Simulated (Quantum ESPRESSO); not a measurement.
# BAs (F-43m): converging a phonon run, part 3 of 4

Wanted: convergence of the phonon frequencies of BAs (F-43m).

Quantum ESPRESSO 7.5; DFT LDA, scalar-relativistic, plane waves, PseudoDojo norm-conserving pseudopotentials.

So far. Step 6 (Zone-centre analysis): The rule moves no optical mode by more than 0.1 cm⁻¹. Step 7 (Modes along a direction of q (1 0 0)): The field moves one mode, from 701 to 705 cm⁻¹; the others stay. The relaxed cell has a = 4.732 Å (conventional setting).

### 11. Zone-centre response, k mesh 6×6×6

It starts from a fresh copy of the ground state of step 10.

Contents of ph.in:

```
phonons
&inputph
   prefix = 'x'
   outdir = './tmp'
   fildyn = 's.dyn'
   tr2_ph = 1.0d-18
   epsil = .true.
/
0.000000000000 0.000000000000 0.000000000000
```

Run with:

```console
$ OMP_NUM_THREADS=1 mpirun -n 4 ph.x -nk 4 -in ph.in > ph.out
```

Output:

```text
[banners, grids, parts of the stress and lines that vanish by symmetry left out]
[banner, memory and clock lines left out]
Program PHONON v.7.5

[...]
Exchange-correlation= PW
                           (   1   4   0   0   0   0   0)
[...]
kinetic-energy cut-off    =      88.0000  Ry
     charge density cut-off    =     352.0000  Ry
     convergence threshold     =      1.0E-18
[...]
Exchange-correlation= PW
                           (   1   4   0   0   0   0   0)
[...]
q = (   0.0000000   0.0000000   0.0000000 )
     25 Sym.Ops. (with q -> -q+G )
     G cutoff =  356.4677  (  19891 G-vectors)     FFT grid: ( 40, 40, 40)
     number of k points=    16
[...]
Mode symmetry, T_d (-43m)  point group:
[...]
Dielectric constant
[...]
End of electric fields calculation
          Dielectric constant in cartesian axis
          (      11.022893431       0.000000000       0.000000000 )
[...]
Ey  (       -0.00000       -0.70603       -0.00000 )
      Ez  (        0.00000       -0.00000       -0.70603 )
           atom    2  As    Mean Z*:        0.34223
      Ex  (        0.34223       -0.00000       -0.00000 )
      Ey  (        0.00000        0.34223        0.00000 )
      Ez  (       -0.00000        0.00000        0.34223 )
          Effective charges Sum: Mean:       -0.36380
[...]
Effective charges (d Force / dE) in cartesian axis with asr applied:
           atom    1  B     Mean Z*:       -0.52413
[...]
atom    2  As    Mean Z*:        0.52413
[...]
q = (    0.000000000   0.000000000   0.000000000 )
[...]
freq (    1) =       0.127049 [THz] =       4.237900 [cm-1]
     freq (    2) =       0.127049 [THz] =       4.237900 [cm-1]
     freq (    3) =       0.127049 [THz] =       4.237900 [cm-1]
     freq (    4) =      21.065121 [THz] =     702.656818 [cm-1]
     freq (    5) =      21.065121 [THz] =     702.656818 [cm-1]
     freq (    6) =      21.065121 [THz] =     702.656818 [cm-1]
[...]
Mode symmetry, T_d (-43m)  point group:
     freq (   1-   3) =          4.2  [cm-1]   --> T_2  G_15 P_4   I+R
     freq (   4-   6) =        702.7  [cm-1]   --> T_2  G_15 P_4   I+R
```

It took 52 s on 4 MPI ranks of Arm Neoverse V1, shared host; 3.5 min of CPU time.

### 12. Ground state, k mesh 8×8×8

Contents of scf.in:

```
&control
   calculation = 'scf'
   prefix = 'x'
   outdir = './tmp'
   pseudo_dir = './pseudo'
   tprnfor = .true.
   tstress = .true.
/
&system
   ibrav = 0
   nat = 2
   ntyp = 2
   ecutwfc = 88.0
   occupations = 'fixed'
   nbnd = 11
/
&electrons
   conv_thr = 1.0d-12
   mixing_beta = 0.7
   electron_maxstep = 100
/
ATOMIC_SPECIES
 B      10.8100  B.upf
 As     74.9216  As.upf
CELL_PARAMETERS angstrom
    -2.365945728    0.000000000    2.365945728
     0.000000000    2.365945728    2.365945728
    -2.365945728    2.365945728    0.000000000
ATOMIC_POSITIONS crystal
 B      0.000000000   0.000000000   0.000000000
 As     0.250000000   0.250000000   0.250000000
K_POINTS automatic
 8 8 8 0 0 0
```

Run with:

```console
$ OMP_NUM_THREADS=1 mpirun -n 4 pw.x -nk 4 -in scf.in > scf.out
```

Output:

```text
[banners, grids, parts of the stress and lines that vanish by symmetry left out]
[banner, memory and clock lines left out]
Program PWSCF v.7.5

[...]
kinetic-energy cutoff     =      88.0000  Ry
     charge density cutoff     =     352.0000  Ry
     scf convergence threshold =      1.0E-12
[...]
Exchange-correlation= SLA  PW   NOGX NOGC
                           (   1   4   0   0   0   0   0)
[...]
24 Sym. Ops. (no inversion) found
[...]
number of k points=    29
[...]
End of self-consistent calculation
[...]
highest occupied, lowest unoccupied level (ev):    11.5245   12.6563
!    total energy              =    -217.87078314 Ry
[...]
convergence has been achieved in  11 iterations
[...]
atom    1 type  1   force =     0.00000000   -0.00000000    0.00000000
     atom    2 type  2   force =    -0.00000000    0.00000000   -0.00000000
     Total force =     0.000000     Total SCF correction =     0.000000
[...]
total   stress  (Ry/bohr**3)                   (kbar)     P=       -0.08
[...]
XML data file, charge density, pseudopotentials, collected wavefunctions
```

Elapsed: 5.5 s, on 4 MPI ranks.

### 13. Linear response at Γ, k mesh 8×8×8

It starts from a fresh copy of the ground state of step 12.

ph.in is that of step 11.

Run with:

```console
$ OMP_NUM_THREADS=1 mpirun -n 4 ph.x -nk 4 -in ph.in > ph.out
```

Output:

```text
[banners, grids, parts of the stress and lines that vanish by symmetry left out]
[banner, memory and clock lines left out]
Program PHONON v.7.5

[...]
Exchange-correlation= PW
                           (   1   4   0   0   0   0   0)
[...]
kinetic-energy cut-off    =      88.0000  Ry
     charge density cut-off    =     352.0000  Ry
     convergence threshold     =      1.0E-18
[...]
Exchange-correlation= PW
                           (   1   4   0   0   0   0   0)
[...]
q = (   0.0000000   0.0000000   0.0000000 )
     25 Sym.Ops. (with q -> -q+G )
     G cutoff =  356.4677  (  19891 G-vectors)     FFT grid: ( 40, 40, 40)
     number of k points=    29
[...]
Mode symmetry, T_d (-43m)  point group:
[...]
Dielectric constant
[...]
End of electric fields calculation
          Dielectric constant in cartesian axis
          (      10.003323475       0.000000000      -0.000000000 )
[...]
Ey  (        0.00000       -0.57801       -0.00000 )
      Ez  (        0.00000       -0.00000       -0.57801 )
           atom    2  As    Mean Z*:        0.49297
      Ex  (        0.49297       -0.00000        0.00000 )
      Ey  (       -0.00000        0.49297        0.00000 )
      Ez  (        0.00000        0.00000        0.49297 )
          Effective charges Sum: Mean:       -0.08504
[...]
Effective charges (d Force / dE) in cartesian axis with asr applied:
           atom    1  B     Mean Z*:       -0.53549
[...]
atom    2  As    Mean Z*:        0.53549
[...]
q = (    0.000000000   0.000000000   0.000000000 )
[...]
freq (    1) =       0.099342 [THz] =       3.313704 [cm-1]
     freq (    2) =       0.099342 [THz] =       3.313704 [cm-1]
     freq (    3) =       0.099342 [THz] =       3.313704 [cm-1]
     freq (    4) =      21.013139 [THz] =     700.922857 [cm-1]
     freq (    5) =      21.013139 [THz] =     700.922857 [cm-1]
     freq (    6) =      21.013139 [THz] =     700.922857 [cm-1]
[...]
Mode symmetry, T_d (-43m)  point group:
     freq (   1-   3) =          3.3  [cm-1]   --> T_2  G_15 P_4   I+R
     freq (   4-   6) =        700.9  [cm-1]   --> T_2  G_15 P_4   I+R
```

The job ended after 1.7 min (4 MPI ranks).

### 14. Self-consistent run for the response, k mesh 10×10×10

scf.in: that of step 12 with these lines changed.

```diff
@@ -32,2 +32,2 @@
 K_POINTS automatic
- 8 8 8 0 0 0
+ 10 10 10 0 0 0
```

Run with:

```console
$ OMP_NUM_THREADS=1 mpirun -n 4 pw.x -nk 4 -in scf.in > scf.out
```

Output:

```text
[banners, grids, parts of the stress and lines that vanish by symmetry left out]
[banner, memory and clock lines left out]
Program PWSCF v.7.5

[...]
kinetic-energy cutoff     =      88.0000  Ry
     charge density cutoff     =     352.0000  Ry
     scf convergence threshold =      1.0E-12
[...]
Exchange-correlation= SLA  PW   NOGX NOGC
                           (   1   4   0   0   0   0   0)
[...]
24 Sym. Ops. (no inversion) found
[...]
number of k points=    47
[...]
c_bands:  1 eigenvalues not converged
[...]
End of self-consistent calculation
[...]
highest occupied, lowest unoccupied level (ev):    11.5236   12.6394
!    total energy              =    -217.87094390 Ry
[...]
convergence has been achieved in  11 iterations
[...]
atom    1 type  1   force =     0.00000000   -0.00000000   -0.00000000
     atom    2 type  2   force =    -0.00000000    0.00000000   -0.00000000
     Total force =     0.000000     Total SCF correction =     0.000000
[...]
total   stress  (Ry/bohr**3)                   (kbar)     P=       -0.09
[...]
XML data file, charge density, pseudopotentials, collected wavefunctions
```

It took 7.9 s on 4 MPI ranks; 31 s of CPU time.

### 15. Linear response at Γ, k mesh 10×10×10

It starts from a fresh copy of the ground state of step 14.

ph.in is that of step 13.

Run with:

```console
$ OMP_NUM_THREADS=1 mpirun -n 4 ph.x -nk 4 -in ph.in > ph.out
```

Output:

```text
[banners, grids, parts of the stress and lines that vanish by symmetry left out]
[banner, memory and clock lines left out]
Program PHONON v.7.5

[...]
Exchange-correlation= PW
                           (   1   4   0   0   0   0   0)
[...]
kinetic-energy cut-off    =      88.0000  Ry
     charge density cut-off    =     352.0000  Ry
     convergence threshold     =      1.0E-18
[...]
Exchange-correlation= PW
                           (   1   4   0   0   0   0   0)
[...]
q = (   0.0000000   0.0000000   0.0000000 )
     25 Sym.Ops. (with q -> -q+G )
     G cutoff =  356.4677  (  19891 G-vectors)     FFT grid: ( 40, 40, 40)
     number of k points=    47
[...]
Mode symmetry, T_d (-43m)  point group:
[...]
Dielectric constant
[...]
End of electric fields calculation
          Dielectric constant in cartesian axis
          (       9.715201715      -0.000000000      -0.000000000 )
[...]
Ey  (       -0.00000       -0.54803        0.00000 )
      Ez  (       -0.00000        0.00000       -0.54803 )
           atom    2  As    Mean Z*:        0.52790
      Ex  (        0.52790        0.00000        0.00000 )
      Ey  (        0.00000        0.52790        0.00000 )
      Ez  (        0.00000        0.00000        0.52790 )
          Effective charges Sum: Mean:       -0.02013
[...]
Effective charges (d Force / dE) in cartesian axis with asr applied:
           atom    1  B     Mean Z*:       -0.53797
[...]
atom    2  As    Mean Z*:        0.53797
[...]
q = (    0.000000000   0.000000000   0.000000000 )
[...]
freq (    1) =       0.101804 [THz] =       3.395803 [cm-1]
     freq (    2) =       0.101804 [THz] =       3.395803 [cm-1]
     freq (    3) =       0.101804 [THz] =       3.395803 [cm-1]
     freq (    4) =      21.004848 [THz] =     700.646307 [cm-1]
     freq (    5) =      21.004848 [THz] =     700.646307 [cm-1]
     freq (    6) =      21.004848 [THz] =     700.646307 [cm-1]
[...]
Mode symmetry, T_d (-43m)  point group:
     freq (   1-   3) =          3.4  [cm-1]   --> T_2  G_15 P_4   I+R
     freq (   4-   6) =        700.6  [cm-1]   --> T_2  G_15 P_4   I+R
```

It took 2.5 min on 4 MPI ranks.

### 16. Zone-centre response, k mesh 12×12×12

It starts from a fresh copy of the ground state of step 4.

ph.in is that of step 15.

Output:

```text
[banners, grids, parts of the stress and lines that vanish by symmetry left out]
[banner, memory and clock lines left out]
Program PHONON v.7.5

[...]
Exchange-correlation= PW
                           (   1   4   0   0   0   0   0)
[...]
kinetic-energy cut-off    =      88.0000  Ry
     charge density cut-off    =     352.0000  Ry
     convergence threshold     =      1.0E-18
[...]
Exchange-correlation= PW
                           (   1   4   0   0   0   0   0)
[...]
q = (   0.0000000   0.0000000   0.0000000 )
     25 Sym.Ops. (with q -> -q+G )
     G cutoff =  356.4677  (  19891 G-vectors)     FFT grid: ( 40, 40, 40)
     number of k points=    72
[...]
Mode symmetry, T_d (-43m)  point group:
[...]
Dielectric constant
[...]
End of electric fields calculation
          Dielectric constant in cartesian axis
          (       9.634004381      -0.000000000       0.000000000 )
[...]
Ey  (       -0.00000       -0.54086       -0.00000 )
      Ez  (        0.00000        0.00000       -0.54086 )
           atom    2  As    Mean Z*:        0.53610
      Ex  (        0.53610        0.00000        0.00000 )
      Ey  (        0.00000        0.53610        0.00000 )
      Ez  (       -0.00000        0.00000        0.53610 )
          Effective charges Sum: Mean:       -0.00476
[...]
Effective charges (d Force / dE) in cartesian axis with asr applied:
           atom    1  B     Mean Z*:       -0.53848
[...]
atom    2  As    Mean Z*:        0.53848
[...]
q = (    0.000000000   0.000000000   0.000000000 )
[...]
freq (    1) =       0.099910 [THz] =       3.332656 [cm-1]
     freq (    2) =       0.099910 [THz] =       3.332656 [cm-1]
     freq (    3) =       0.099910 [THz] =       3.332656 [cm-1]
     freq (    4) =      21.003257 [THz] =     700.593258 [cm-1]
     freq (    5) =      21.003257 [THz] =     700.593258 [cm-1]
     freq (    6) =      21.003257 [THz] =     700.593258 [cm-1]
[...]
Mode symmetry, T_d (-43m)  point group:
     freq (   1-   3) =          3.3  [cm-1]   --> T_2  G_15 P_4   I+R
     freq (   4-   6) =        700.6  [cm-1]   --> T_2  G_15 P_4   I+R
```

It took 3.8 min on 4 MPI ranks.

The highest optical mode without the LO-TO term lies at 700.6 cm⁻¹, -0.1 from the run before.

### 17. Self-consistent run for the response, k mesh 14×14×14

scf.in: that of step 14 with these lines changed.

```diff
@@ -32,2 +32,2 @@
 K_POINTS automatic
- 10 10 10 0 0 0
+ 14 14 14 0 0 0
```

Run with:

```console
$ OMP_NUM_THREADS=1 mpirun -n 4 pw.x -nk 4 -in scf.in > scf.out
```

Output:

```text
[banners, grids, parts of the stress and lines that vanish by symmetry left out]
[banner, memory and clock lines left out]
Program PWSCF v.7.5

[...]
kinetic-energy cutoff     =      88.0000  Ry
     charge density cutoff     =     352.0000  Ry
     scf convergence threshold =      1.0E-12
[...]
Exchange-correlation= SLA  PW   NOGX NOGC
                           (   1   4   0   0   0   0   0)
[...]
24 Sym. Ops. (no inversion) found
[...]
number of k points=   104
[...]
c_bands:  1 eigenvalues not converged
[...]
End of self-consistent calculation
[...]
highest occupied, lowest unoccupied level (ev):    11.5234   12.6574
!    total energy              =    -217.87097180 Ry
[...]
convergence has been achieved in  11 iterations
[...]
atom    1 type  1   force =    -0.00000000    0.00000000    0.00000000
     atom    2 type  2   force =    -0.00000000    0.00000000    0.00000000
     Total force =     0.000000     Total SCF correction =     0.000000
[...]
total   stress  (Ry/bohr**3)                   (kbar)     P=       -0.08
[...]
XML data file, charge density, pseudopotentials, collected wavefunctions
```

Run time: 16 s. Hardware: 4 MPI ranks.

### 18. Zone-centre response, k mesh 14×14×14

It starts from a fresh copy of the ground state of step 17.

ph.in is that of step 16.

Run with:

```console
$ OMP_NUM_THREADS=1 mpirun -n 4 ph.x -nk 4 -in ph.in > ph.out
```

Output:

```text
[banners, grids, parts of the stress and lines that vanish by symmetry left out]
[banner, memory and clock lines left out]
Program PHONON v.7.5

[...]
Exchange-correlation= PW
                           (   1   4   0   0   0   0   0)
[...]
kinetic-energy cut-off    =      88.0000  Ry
     charge density cut-off    =     352.0000  Ry
     convergence threshold     =      1.0E-18
[...]
Exchange-correlation= PW
                           (   1   4   0   0   0   0   0)
[...]
q = (   0.0000000   0.0000000   0.0000000 )
     25 Sym.Ops. (with q -> -q+G )
     G cutoff =  356.4677  (  19891 G-vectors)     FFT grid: ( 40, 40, 40)
     number of k points=   104
[...]
Mode symmetry, T_d (-43m)  point group:
[...]
Dielectric constant
[...]
End of electric fields calculation
          Dielectric constant in cartesian axis
          (       9.611136481       0.000000000       0.000000000 )
[...]
Ey  (        0.00000       -0.53912        0.00000 )
      Ez  (       -0.00000        0.00000       -0.53912 )
           atom    2  As    Mean Z*:        0.53805
      Ex  (        0.53805       -0.00000       -0.00000 )
      Ey  (       -0.00000        0.53805        0.00000 )
      Ez  (       -0.00000        0.00000        0.53805 )
          Effective charges Sum: Mean:       -0.00107
[...]
Effective charges (d Force / dE) in cartesian axis with asr applied:
           atom    1  B     Mean Z*:       -0.53859
[...]
atom    2  As    Mean Z*:        0.53859
[...]
q = (    0.000000000   0.000000000   0.000000000 )
[...]
freq (    1) =       0.114303 [THz] =       3.812723 [cm-1]
     freq (    2) =       0.114303 [THz] =       3.812723 [cm-1]
     freq (    3) =       0.114303 [THz] =       3.812723 [cm-1]
     freq (    4) =      21.002875 [THz] =     700.580498 [cm-1]
     freq (    5) =      21.002875 [THz] =     700.580498 [cm-1]
     freq (    6) =      21.002875 [THz] =     700.580498 [cm-1]
[...]
Mode symmetry, T_d (-43m)  point group:
     freq (   1-   3) =          3.8  [cm-1]   --> T_2  G_15 P_4   I+R
     freq (   4-   6) =        700.6  [cm-1]   --> T_2  G_15 P_4   I+R
```

Elapsed: 5.4 min, on 4 MPI ranks; 22 min of CPU time.

The highest optical mode without the LO-TO term lies at 700.6 cm⁻¹, -0.0 from the run before.

(Continued in part 4 of 4.)

[Host names and launcher messages were left out of these logs when they were recorded.]

[Logs are printed without paths, hosts, clocks, repeated set-up lines and the standing remarks that a program may print on its own settings, such as how far it seeks lower states.]

[Hosts, paths, dates, database ids (printed as entryN), source tags and the programs' standing remarks are cut or masked in the printed files.]
